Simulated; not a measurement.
# The self-interstitial Mo_i (8-fold void) in Na2MoO4 (Fd-3m) at charge +1

One charge state (+1) of a self-interstitial in Na2MoO4 (Fd-3m), run in a cell of 56 host atoms with 1 Mo put in.

Main program and level: unnamed code; plane-wave PAW DFT, PBEsol; relaxation and single points of a defect supercell at fixed charge in a uniform background.

## (1) The structure

The cell holds 57 atoms: 16 Na, 9 Mo and 32 O. Its edges and angles: a = 9.086 Å, b = 9.086 Å, c = 9.086 Å, α = 90.0°, β = 90.0°, γ = 90.0°. It derives from Na2MoO4 (space group Fd-3m). Nearest the centre at fractional (0.000, 1.000, 0.000): Mo57 at 0.00 Å, Na1 at 1.97 Å, Na15 at 1.97 Å, Na6 at 1.97 Å, Na12 at 1.97 Å, O46 at 2.16 Å, O41 at 2.16 Å, O55 at 2.16 Å. The cell carries charge +1.

Screening for the image-charge correction: ε∞ = 2.94, ε0 = 6.43, from a response run on this crystal (DFPT, PBEsol) at that run's own cell.

The cell's shortest repeat is 9.1 Å.

The total moment is held at 1 μB.

## (2) Relaxation, PBEsol

Random displacements of about 0.05 Å break the site symmetry at the start, so that the relaxation can reach a distorted minimum if there is one. Forces are taken at one point at (¼, ¼, ¼). The cell holds 1 electron fewer than the neutral one, with a uniform background that keeps it neutral on the whole. The electron count is odd, so at least one spin is unpaired; this run locks the moment at 1 μB.

File qp1_M1.relax/input.yaml:

```yaml
crystal:
  lattice:
    - [9.08573038, 0.0, 0.0]
    - [0.0, 9.08573038, 0.0]
    - [0.0, 0.0, 9.08573038]
  atoms:
    - { symbol: Na, position: [0.125, 0.125, 0.125] }
    - { symbol: Na, position: [0.125, 0.625, 0.625] }
    - { symbol: Na, position: [0.625, 0.125, 0.625] }
    - { symbol: Na, position: [0.625, 0.625, 0.125] }
    - { symbol: Na, position: [0.125, 0.375, 0.375] }
    - { symbol: Na, position: [0.125, 0.875, 0.875] }
    - { symbol: Na, position: [0.625, 0.375, 0.875] }
    - { symbol: Na, position: [0.625, 0.875, 0.375] }
    - { symbol: Na, position: [0.375, 0.375, 0.125] }
    - { symbol: Na, position: [0.375, 0.875, 0.625] }
    - { symbol: Na, position: [0.875, 0.375, 0.625] }
    - { symbol: Na, position: [0.875, 0.875, 0.125] }
    - { symbol: Na, position: [0.375, 0.125, 0.375] }
    - { symbol: Na, position: [0.375, 0.625, 0.875] }
    - { symbol: Na, position: [0.875, 0.125, 0.875] }
    - { symbol: Na, position: [0.875, 0.625, 0.375] }
    - { symbol: Mo, position: [0.0, 0.0, 0.5] }
    - { symbol: Mo, position: [0.0, 0.5, 0.0] }
    - { symbol: Mo, position: [0.5, 0.0, 0.0] }
    - { symbol: Mo, position: [0.5, 0.5, 0.5] }
    - { symbol: Mo, position: [0.25, 0.25, 0.75] }
    - { symbol: Mo, position: [0.25, 0.75, 0.25] }
    - { symbol: Mo, position: [0.75, 0.25, 0.25] }
    - { symbol: Mo, position: [0.75, 0.75, 0.75] }
    - { symbol: O, position: [0.36275759, 0.36275759, 0.86275759] }
    - { symbol: O, position: [0.36275759, 0.86275759, 0.36275759] }
    - { symbol: O, position: [0.86275759, 0.36275759, 0.36275759] }
    - { symbol: O, position: [0.86275759, 0.86275759, 0.86275759] }
    - { symbol: O, position: [0.38724241, 0.11275759, 0.11275759] }
    - { symbol: O, position: [0.38724241, 0.61275759, 0.61275759] }
    - { symbol: O, position: [0.88724241, 0.11275759, 0.61275759] }
    - { symbol: O, position: [0.88724241, 0.61275759, 0.11275759] }
    - { symbol: O, position: [0.11275759, 0.11275759, 0.38724241] }
    - { symbol: O, position: [0.11275759, 0.61275759, 0.88724241] }
    - { symbol: O, position: [0.61275759, 0.11275759, 0.88724241] }
    - { symbol: O, position: [0.61275759, 0.61275759, 0.38724241] }
    - { symbol: O, position: [0.11275759, 0.38724241, 0.11275759] }
    - { symbol: O, position: [0.11275759, 0.88724241, 0.61275759] }
    - { symbol: O, position: [0.61275759, 0.38724241, 0.61275759] }
    - { symbol: O, position: [0.61275759, 0.88724241, 0.11275759] }
    - { symbol: O, position: [0.13724241, 0.13724241, 0.86275759] }
    - { symbol: O, position: [0.13724241, 0.63724241, 0.36275759] }
    - { symbol: O, position: [0.63724241, 0.13724241, 0.36275759] }
    - { symbol: O, position: [0.63724241, 0.63724241, 0.86275759] }
    - { symbol: O, position: [0.13724241, 0.36275759, 0.63724241] }
    - { symbol: O, position: [0.13724241, 0.86275759, 0.13724241] }
    - { symbol: O, position: [0.63724241, 0.36275759, 0.13724241] }
    - { symbol: O, position: [0.63724241, 0.86275759, 0.63724241] }
    - { symbol: O, position: [0.38724241, 0.38724241, 0.38724241] }
    - { symbol: O, position: [0.38724241, 0.88724241, 0.88724241] }
    - { symbol: O, position: [0.88724241, 0.38724241, 0.88724241] }
    - { symbol: O, position: [0.88724241, 0.88724241, 0.38724241] }
    - { symbol: O, position: [0.36275759, 0.13724241, 0.63724241] }
    - { symbol: O, position: [0.36275759, 0.63724241, 0.13724241] }
    - { symbol: O, position: [0.86275759, 0.13724241, 0.13724241] }
    - { symbol: O, position: [0.86275759, 0.63724241, 0.63724241] }
  supercell: [1, 1, 1]
  defects: [{ interstitial: { symbol: Mo, position: [0.0, 1.0, 0.0] } }]
total_charge: 1
basis:
  ecutwfc: 420
  xc_grid: 2
hamiltonian:
  xc: pbesol
kpoints:
  mp_grid: { grid: [1, 1, 1], shift: [0.25, 0.25, 0.25] }
magnetization:
  spin_polarized: true
  initial_magnetization: 1
  spin_locking: { lock_magnetization: hard }
scf:
  occupations: { method: fixed }
  max_iter: 100
output:
  forces: true
  charged_corrections: { epsilon: 2.94, static_epsilon: 6.43 }
relax:
  f_tol: 0.02
  max_steps: 80
  random_displacement: { amplitude: 0.05, seed: 2120 }
checkpoint:
  write: "../qp1_M1.relax.run"
  compress: false
  write_wavefunctions: true
  write_every: 100000
```

Run with:

```bash
$ dft run input.yaml --threads 4 --pin off --max-ram 7536MiB --backend cpu --events-out ev --progress --plain --runs-dir out
```

Numbers of over 12 decimals in the logs are rounded to 6 here.

What it wrote:

```text
[... repeated set-up lines and file paths are left out, and long positions are rounded to six places ...]
Engine: dft, aarch64-unknown-linux-gnu
Pseudopotentials: kind: paw
Pseudopotential: Na, paw, valence charge 9, recommended cutoff 420 eV (normal), Na.paw
Pseudopotential: Mo, paw, valence charge 14, recommended cutoff 420 eV (normal), Mo.paw
Pseudopotential: O, paw, valence charge 6, recommended cutoff 420 eV (normal), O.paw
Functional definition: PBEsol
  exchange = pbesol_x
  correlation = pbesol_c
Crystal: 57 atoms, lattice volume = 750.032 Å³
Basis set: ecut = 420 eV, 14771 PW (Γ), exchange–correlation on 128×128×128 points (8 copies of the dense FFT grid, shifted against one another)
Bands: 288, of which v1, the nominal top of the filled ones, is band 231 counted from 1 (230 counted from 0)
Symmetry: 1 space group operations
k-points: 1
Non-local potential: Na, projectors of the file, l = 0: 3, l = 1: 2, l = 2: 1
Non-local potential: Mo, projectors of the file, l = 0: 3, l = 1: 2, l = 2: 2, l = 3: 1
Non-local potential: O, projectors of the file, l = 0: 2, l = 1: 2, l = 2: 1
PAW form: soft (Blöchl's): semilocal exchange-correlation on the pseudo side does not see the compensation charge
PAW frozen core: Na, regenerated for the run's functional, and the local potential with it (the file was generated under x = pbe(κ = 0.804, μ = 0.219515), c = pbe(β = 0.066725))
PAW frozen core: Mo, regenerated for the run's functional, and the local potential with it (the file was generated under x = pbe(κ = 0.804, μ = 0.219515), c = pbe(β = 0.066725))
PAW frozen core: O, regenerated for the run's functional, and the local potential with it (the file was generated under x = pbe(κ = 0.804, μ = 0.219515), c = pbe(β = 0.066725))
PAW one-centre angular grid: Na, 110 points (default); XC on 64 Gauss nodes
PAW one-centre angular grid: Mo, 590 points (default); XC on 64 Gauss nodes
PAW one-centre angular grid: O, 110 points (default); XC on 64 Gauss nodes
Initial density: superposition of atomic densities (chi_scale 0.1, normalization cell, long waves kept (reshape's long-wave potential 0.21 eV rms))
Starting moments: Σ|m| = 1 μB on 57 of 57 sites
Initial wavefunctions: pseudopotential atomic-orbital guess
Functional: x = pbesol(κ = 0.804, μ = 0.123457), c = pbesol(β = 0.046)
SCF iter   1: F=—  HF=-85747.462871 eV  |F-HF|=—  |Δ(HF+E_count)|=         —  Δρ=7.31e-2 (↑7.31e-2 ↓7.24e-2)  dr2=3.39e2  dr2_m=2.49e-1  M=1.000 μB ∫|m|=1.070 μB  β_m=0.30  ethr=3.10e-3  ⟨swp⟩=5.0  Hψ=1630  notcnv=0  defer=110
preconditioner: auto → Resta (q_TF=auto, 2.516 Å⁻¹)  ε∞=3.9  [insulator: Δε(μ)=0.129 eV  Ē_g=12.864 eV  n_scr=202 (ndim 8)  ℏωp=21.9 eV  f_vac=0.000  ε∞_Penn≈3.9]
spin=Collinear: Resta preconditioning applied to the charge; magnetization (m = ρ↑ − ρ↓) channel mixes plain (no charge-response kernel on spin).
SCF iter   2: F=—  HF=-85683.449075 eV  |F-HF|=—  |Δ(HF+E_count)|=    6.40e1  Δρ=3.65e-2 (↑3.61e-2 ↓3.65e-2)  dr2=6.89e1  dr2_m=2.20e-1  M=1.000 μB ∫|m|=1.064 μB  β_m=0.39  ethr=3.10e-3  ⟨swp⟩=3.0  Hψ=1097  notcnv=0  defer=110
SCF iter   3: F=—  HF=-85667.324288 eV  |F-HF|=—  |Δ(HF+E_count)|=    1.61e1  Δρ=1.85e-2 (↑1.85e-2 ↓1.80e-2)  dr2=1.03e1  dr2_m=1.83e-2  M=1.000 μB ∫|m|=1.055 μB  β_m=0.50  ethr=3.10e-3  ⟨swp⟩=3.0  Hψ=991  notcnv=0  defer=110
SCF iter   4: F=—  HF=-85665.230898 eV  |F-HF|=—  |Δ(HF+E_count)|=    2.09e0  Δρ=1.11e-2 (↑1.11e-2 ↓1.06e-2)  dr2=6.11e0  dr2_m=4.03e-2  M=1.000 μB ∫|m|=1.059 μB  β_m=0.53  ethr=2.23e-3  ⟨swp⟩=3.0  Hψ=890  notcnv=0  defer=107
SCF iter   5: F=—  HF=-85663.867870 eV  |F-HF|=—  |Δ(HF+E_count)|=    1.36e0  Δρ=3.81e-3 (↑3.81e-3 ↓3.67e-3)  dr2=6.02e-1  dr2_m=1.52e-3  M=1.000 μB ∫|m|=1.072 μB  β_m=0.60  ethr=1.32e-3  ⟨swp⟩=3.5  Hψ=1063  notcnv=0  defer=106
SCF iter   6: F=—  HF=-85663.795728 eV  |F-HF|=—  |Δ(HF+E_count)|=   7.21e-2  Δρ=3.06e-3 (↑3.06e-3 ↓2.57e-3)  dr2=3.28e-1  dr2_m=2.57e-3  M=1.000 μB ∫|m|=1.087 μB  β_m=0.52  ethr=1.31e-4  ⟨swp⟩=3.0  Hψ=988  notcnv=0  defer=111
SCF iter   7: F=—  HF=-85663.756084 eV  |F-HF|=—  |Δ(HF+E_count)|=   3.96e-2  Δρ=9.95e-4 (↑9.95e-4 ↓9.51e-4)  dr2=2.75e-2  dr2_m=1.83e-4  M=1.000 μB ∫|m|=1.088 μB  β_m=0.69  ethr=7.12e-5  ⟨swp⟩=4.0  Hψ=850  notcnv=0  defer=111
SCF iter   8: F=—  HF=-85663.765004 eV  |F-HF|=—  |Δ(HF+E_count)|=   8.92e-3  Δρ=6.43e-4 (↑6.43e-4 ↓5.01e-4)  dr2=1.35e-2  dr2_m=2.09e-4  M=1.000 μB ∫|m|=1.089 μB  β_m=0.60  ethr=5.96e-6  ⟨swp⟩=3.0  Hψ=821  notcnv=0  defer=111
SCF iter   9: F=—  HF=-85663.764094 eV  |F-HF|=—  |Δ(HF+E_count)|=   9.10e-4  Δρ=2.44e-4 (↑2.44e-4 ↓1.71e-4)  dr2=1.82e-3  dr2_m=4.82e-5  M=1.000 μB ∫|m|=1.090 μB  β_m=0.60  ethr=2.94e-6  ⟨swp⟩=3.0  Hψ=678  notcnv=0  defer=111
SCF iter  10: F=—  HF=-85663.765926 eV  |F-HF|=—  |Δ(HF+E_count)|=   1.83e-3  Δρ=1.18e-4 (↑1.18e-4 ↓6.54e-5)  dr2=1.24e-4  dr2_m=1.92e-5  M=1.000 μB ∫|m|=1.090 μB  β_m=0.75  ethr=3.95e-7  ⟨swp⟩=2.0  Hψ=858  notcnv=0  defer=111
SCF iter  11: F=—  HF=-85663.766001 eV  |F-HF|=—  |Δ(HF+E_count)|=   7.52e-5  Δρ=6.72e-5 (↑6.72e-5 ↓4.35e-5)  dr2=6.09e-5  dr2_m=5.75e-6  M=1.000 μB ∫|m|=1.090 μB  β_m=0.77  ethr=2.70e-8  ⟨swp⟩=2.0  Hψ=919  notcnv=0  defer=111
SCF iter  12: F=—  HF=-85663.766011 eV  |F-HF|=—  |Δ(HF+E_count)|=   9.72e-6  Δρ=4.95e-5 (↑4.95e-5 ↓3.28e-5)  dr2=4.25e-5  dr2_m=2.60e-6  M=1.000 μB ∫|m|=1.090 μB  β_m=0.65  ethr=1.32e-8  ⟨swp⟩=2.0  Hψ=876  notcnv=0  defer=111
SCF iter  13: F=—  HF=-85663.766007 eV  |F-HF|=—  |Δ(HF+E_count)|=   4.06e-6  Δρ=2.38e-5 (↑2.38e-5 ↓1.55e-5)  dr2=7.61e-6  dr2_m=6.51e-7  M=1.000 μB ∫|m|=1.090 μB  β_m=0.59  ethr=2.17e-9  ⟨swp⟩=2.0  Hψ=1914  notcnv=0
SCF iter  14: F=—  HF=-85663.766006 eV  |F-HF|=—  |Δ(HF+E_count)|=   7.82e-7  Δρ=1.35e-5 (↑1.35e-5 ↓5.96e-6)  dr2=1.07e-6  dr2_m=2.89e-7  M=1.000 μB ∫|m|=1.090 μB  β_m=0.78  ethr=1.65e-9  ⟨swp⟩=3.0  Hψ=1449  notcnv=0
SCF iter  15: F=-85663.766006 eV  HF=-85663.766007 eV  |F-HF|=5.18e-7  |Δ(HF+E_count)|=   7.59e-7  Δρ=4.76e-6 (↑4.76e-6 ↓3.93e-6)  dr2=6.71e-7  dr2_m=1.04e-8  M=1.000 μB ∫|m|=1.090 μB  ethr=2.33e-10  ⟨swp⟩=3.0  Hψ=1490  notcnv=0
SCF 1 converged in 15 iterations: F = -85663.766006 eV  dr2 = 6.71e-7
  greatest PAW one-centre occupation: 1.005 electrons in one spin orbital (limit 2), on the Na atom at site 11 (counted from 0), in its partial waves of l = 1
relax step   1: F+E_penalty+E_count = -85663.76600603 eV  Δ(F+E_penalty+E_count) = +0.000e0 eV  max|allowed force component| = 4.878e0 eV/Å  Δτ_max = 0.0000 Å  (15 SCF iters, dr2 threshold 1.00e-5 eV, accepted)
[... the SCF cycles and remarks between the steps are left out from here to the last step ...]
[...]
relax step  37: F+E_penalty+E_count = -85676.00537554 eV  Δ(F+E_penalty+E_count) = -5.038e-3 eV  max|allowed force component| = 3.585e-2 eV/Å  Δτ_max = 0.0189 Å  (8 SCF iters, dr2 threshold 7.13e-7 eV, accepted)
relax step  38: F+E_penalty+E_count = -85676.00625756 eV  Δ(F+E_penalty+E_count) = -8.820e-4 eV  max|allowed force component| = 2.232e-2 eV/Å  Δτ_max = 0.0072 Å  (8 SCF iters, accepted)
relax step  39: F+E_penalty+E_count = -85676.00615677 eV  Δ(F+E_penalty+E_count) = +1.008e-4 eV  max|allowed force component| = 5.059e-2 eV/Å  Δτ_max = 0.0267 Å  (10 SCF iters, rejected (line search))
relax step  40: F+E_penalty+E_count = -85676.00681720 eV  Δ(F+E_penalty+E_count) = -5.596e-4 eV  max|allowed force component| = 6.331e-3 eV/Å  Δτ_max = 0.0130 Å  (8 SCF iters, accepted)
SCF iter   1: F=—  HF=-85676.008077 eV  |F-HF|=—  |Δ(HF+E_count)|=         —  Δρ=7.11e-4 (↑6.83e-4 ↓7.11e-4)  dr2=8.93e-3  dr2_m=1.12e-4  M=1.000 μB ∫|m|=1.147 μB  β_m=0.30  ethr=2.00e-5  ⟨swp⟩=5.0  Hψ=1129  notcnv=0  defer=111
SCF iter   2: F=—  HF=-85676.006721 eV  |F-HF|=—  |Δ(HF+E_count)|=   1.36e-3  Δρ=4.99e-4 (↑4.78e-4 ↓4.99e-4)  dr2=3.97e-3  dr2_m=5.95e-5  M=1.000 μB ∫|m|=1.147 μB  β_m=0.55  ethr=1.94e-6  ⟨swp⟩=1.0  Hψ=616  notcnv=0  defer=111
SCF iter   3: F=—  HF=-85676.005692 eV  |F-HF|=—  |Δ(HF+E_count)|=   1.03e-3  Δρ=2.43e-4 (↑2.40e-4 ↓2.43e-4)  dr2=1.81e-3  dr2_m=5.20e-6  M=1.000 μB ∫|m|=1.147 μB  β_m=0.50  ethr=8.61e-7  ⟨swp⟩=2.0  Hψ=832  notcnv=0  defer=108
SCF iter   4: F=—  HF=-85676.005344 eV  |F-HF|=—  |Δ(HF+E_count)|=   3.48e-4  Δρ=4.17e-5 (↑4.17e-5 ↓4.08e-5)  dr2=5.29e-5  dr2_m=1.35e-7  M=1.000 μB ∫|m|=1.147 μB  β_m=0.58  ethr=3.92e-7  ⟨swp⟩=2.0  Hψ=829  notcnv=0  defer=104
SCF iter   5: F=—  HF=-85676.007168 eV  |F-HF|=—  |Δ(HF+E_count)|=   1.82e-3  Δρ=2.93e-5 (↑2.93e-5 ↓2.84e-5)  dr2=3.43e-5  dr2_m=1.06e-7  M=1.000 μB ∫|m|=1.147 μB  β_m=0.61  ethr=1.15e-8  ⟨swp⟩=2.0  Hψ=836  notcnv=0  defer=104
SCF iter   6: F=—  HF=-85676.007170 eV  |F-HF|=—  |Δ(HF+E_count)|=   1.78e-6  Δρ=1.02e-5 (↑1.02e-5 ↓9.99e-6)  dr2=4.08e-6  dr2_m=5.82e-9  M=1.000 μB ∫|m|=1.147 μB  β_m=0.57  ethr=7.43e-9  ⟨swp⟩=2.0  Hψ=833  notcnv=0  defer=104
SCF iter   7: F=—  HF=-85676.007170 eV  |F-HF|=—  |Δ(HF+E_count)|=   1.42e-7  Δρ=5.12e-6 (↑5.12e-6 ↓5.02e-6)  dr2=8.31e-7  dr2_m=2.12e-9  M=1.000 μB ∫|m|=1.147 μB  β_m=0.58  ethr=8.86e-10  ⟨swp⟩=2.0  Hψ=731  notcnv=0  defer=104
SCF iter   8: F=—  HF=-85676.007170 eV  |F-HF|=—  |Δ(HF+E_count)|=   1.69e-7  Δρ=1.86e-6 (↑1.86e-6 ↓1.80e-6)  dr2=1.12e-7  dr2_m=4.59e-10  M=1.000 μB ∫|m|=1.147 μB  β_m=0.71  ethr=1.80e-10  ⟨swp⟩=2.0  Hψ=673  notcnv=0  defer=104
SCF iter   9: F=-85676.007170 eV  HF=-85676.007170 eV  |F-HF|=4.96e-8  |Δ(HF+E_count)|=   1.25e-7  Δρ=1.49e-6 (↑1.48e-6 ↓1.49e-6)  dr2=8.19e-8  dr2_m=4.81e-11  M=1.000 μB ∫|m|=1.147 μB  ethr=2.17e-11  ⟨swp⟩=3.0  Hψ=1484  notcnv=0
SCF 41 converged in 9 iterations: F = -85676.007170 eV  dr2 = 8.19e-8
relax step  41: F+E_penalty+E_count = -85676.00717012 eV  Δ(F+E_penalty+E_count) = -3.529e-4 eV  max|allowed force component| = 1.196e-2 eV/Å  Δτ_max = 0.0215 Å  (9 SCF iters, accepted)
NSCF: frozen V_eff on 1 k-points
the band table was solved once a step of the walk had ended and its energy, with any forces and stress, was formed, with the checks that follow a solve (2296 applications of the Hamiltonian). They found nothing against the state; [...]
SCF converged after 9 iterations
Stability checked in part: among states of this total moment the steps that led to this state did not find it unstable. No probe was made; neither looks for a lower state of another moment (fixed_total_moment; see scf.lower_state_search)
Magnetization: 1.0000 μB (231.0000 up, 230.0000 down)
Absolute magnetization: 1.1583 μB (∫|ρ↑−ρ↓|, with the PAW one-centre terms)
Spin contamination: 0.0060 ħ² per cell (⟨S²⟩ above its minimum at these occupations)
Per-site moments (μB) at R_I (Å): [(0.000790925, 0.923887), (2.5092840025803104e-5, 0.946534), (0.000161288, 0.912605), [... 54 left out ...]
Free energy (F): -85676.007170 eV
Harris-Foulkes:  -85676.007170 eV  (|F-HF|=4.96e-8)
Internal energy: -85676.007170 eV  (E = F + TS)
E sigma→0 (E₀):  -85676.007170 eV
Fermi energy:    7.772272 (↑ 7.772272, ↓ 7.276441) eV
--- Per-component energies (eV) ---
  E_band       = -5555.869624
  E_kinetic    = 11463.063489
  E_local      = -43142.682134  (includes V_loc(G=0)·N_el)
  E_nonlocal   = 4689.333493
  E_hartree    = 15152.049491
  E_xc         = -4568.130717
  E_vxc        = -5815.392239  (∫ρ·V_xc dr)
  E_paw        = -37211.109562  (= ΣΔE_a)
  E_vpaw       = -3054.372153  (= ΣTr[D̂ρ^β])
  E_aug_tail   = 0.078369  (compensation charges beyond the density's cutoff)
  E_ewald      = -32062.497606
  E_core_change = 3.888007  (= ΣΔE_core)
  E_smearing   = -0.000000  (= −TS)
  E_closure    = -0.000000  (closes the sum)
  E_deformation_potential = 14.564569  (in the stress; not in F)
  Σ components = -85676.007170   (vs F -85676.007170, Δ=0.00e0)
--- Forces (eV/Å), atoms counted from 1 ---
  atom   1  Na     0.00018111     0.00183968     0.00237732
  atom   2  Na     0.00100334     0.00235973     0.00196521
  [... 3 atoms left out ...]
  atom   6  Na    -0.00165774    -0.00134638     0.00042653
  [... 5 atoms left out ...]
  atom  12  Na    -0.00040402    -0.00255909     0.00248008
  [... 2 atoms left out ...]
  atom  15  Na     0.00170879    -0.00209672     0.00149550
  [... 12 atoms left out ...]
  atom  28  O     -0.00066236    -0.00204327    -0.00199534
  [... 8 atoms left out ...]
  atom  37  O      0.00095102    -0.00175018     0.00364421
  [... 3 atoms left out ...]
  atom  41  O     -0.00089088     0.00669819    -0.00486589
  [... 4 atoms left out ...]
  atom  46  O     -0.00155099    -0.00366957     0.00498836
  [... 8 atoms left out ...]
  atom  55  O      0.00061254     0.00000068     0.00038814
  [... 1 atom left out ...]
  atom  57  Mo     0.00137144     0.00340786    -0.01196510
  max |Σ_I F_I| component: 1.80e-4 eV/Å
--- Charged-cell corrections in eV (Makov–Payne, q = +1.000 e, ε = 6.430) ---
  F (periodic)     = -85676.007170  (uncorrected; the corrections below are reported, never added to it)
  E_corr1          = +0.349668  (monopole, q²α_M/2εL)
  F Makov-Payne    = -85675.657502  (F + E_corr1; no measured alignment; for a localised charge, not one spread in a band: unchecked)
  no potential alignment in this run, which stands beside a crystal: run the host's input off dft write-host-input, and read the two finished runs by dft place-levels (neither reads a slab, a wire or a sheet, whose cell leaves a vacuum)
--- Band table (eV) ---
  k-point 0 ↑: bands = ["-55.8344", "-55.5584", "-55.5552", "-55.5026", [... 280 left out ...] "14.4170", "14.5272", "14.6729", "14.8764"]
  k-point 0 ↓: bands = ["-55.8171", "-55.5582", "-55.5549", "-55.5025", [... 280 left out ...] "14.4376", "14.5494", "14.6926", "14.8889"]
--- Relaxed structure (41 steps of the walk, 38 accepted, 0 SCFs on fresh bases) ---
  F+E_penalty+E_count = -85676.00717012 eV   max|allowed force component| = 1.196e-2 eV/Å
  atoms:
    - { symbol: Na, position: [0.048358, 0.148061, 0.146316] }
    - { symbol: Na, position: [0.119299, 0.626709, 0.617759] }
    [... 3 atoms left out ...]
    - { symbol: Na, position: [0.048732, 0.853615, 0.851630] }
    [... 5 atoms left out ...]
    - { symbol: Na, position: [0.893894, 0.852669, 0.146739] }
    [... 2 atoms left out ...]
    - { symbol: Na, position: [0.884957, 0.134092, 0.865578] }
    [... 12 atoms left out ...]
    - { symbol: O, position: [0.803735, 0.876899, 0.880411] }
    [... 8 atoms left out ...]
    - { symbol: O, position: [0.109566, 0.384398, 0.112172] }
    [... 3 atoms left out ...]
    - { symbol: O, position: [0.149170, 0.108947, 0.890005] }
    [... 4 atoms left out ...]
    - { symbol: O, position: [0.130144, 0.901657, 0.098179] }
    [... 8 atoms left out ...]
    - { symbol: O, position: [0.803747, 0.118846, 0.122696] }
    [... 1 atom left out ...]
    - { symbol: Mo, position: [0.311398, -0.013932, 0.014576] }
```

Elapsed: 18 min, on 4 threads of Arm Neoverse V1, shared host; peak memory 2.5 GiB; 70 min of CPU time.

(Continued in part 2 of 2.)

[Logs are printed without paths, hosts, clocks, repeated set-up lines and the standing remarks that a program may print on its own settings, such as how far it seeks lower states.]

[Hosts, paths, dates, database ids (printed as entryN), source tags and the programs' standing remarks are cut or masked in the printed files.]

[A defect's name tells the site on which it was built; relaxed atoms can leave that site.]

[For some hosts the program warned that the k-mesh of the response run may be too coarse for force constants and the static dielectric constant; such warnings are not shown here.]
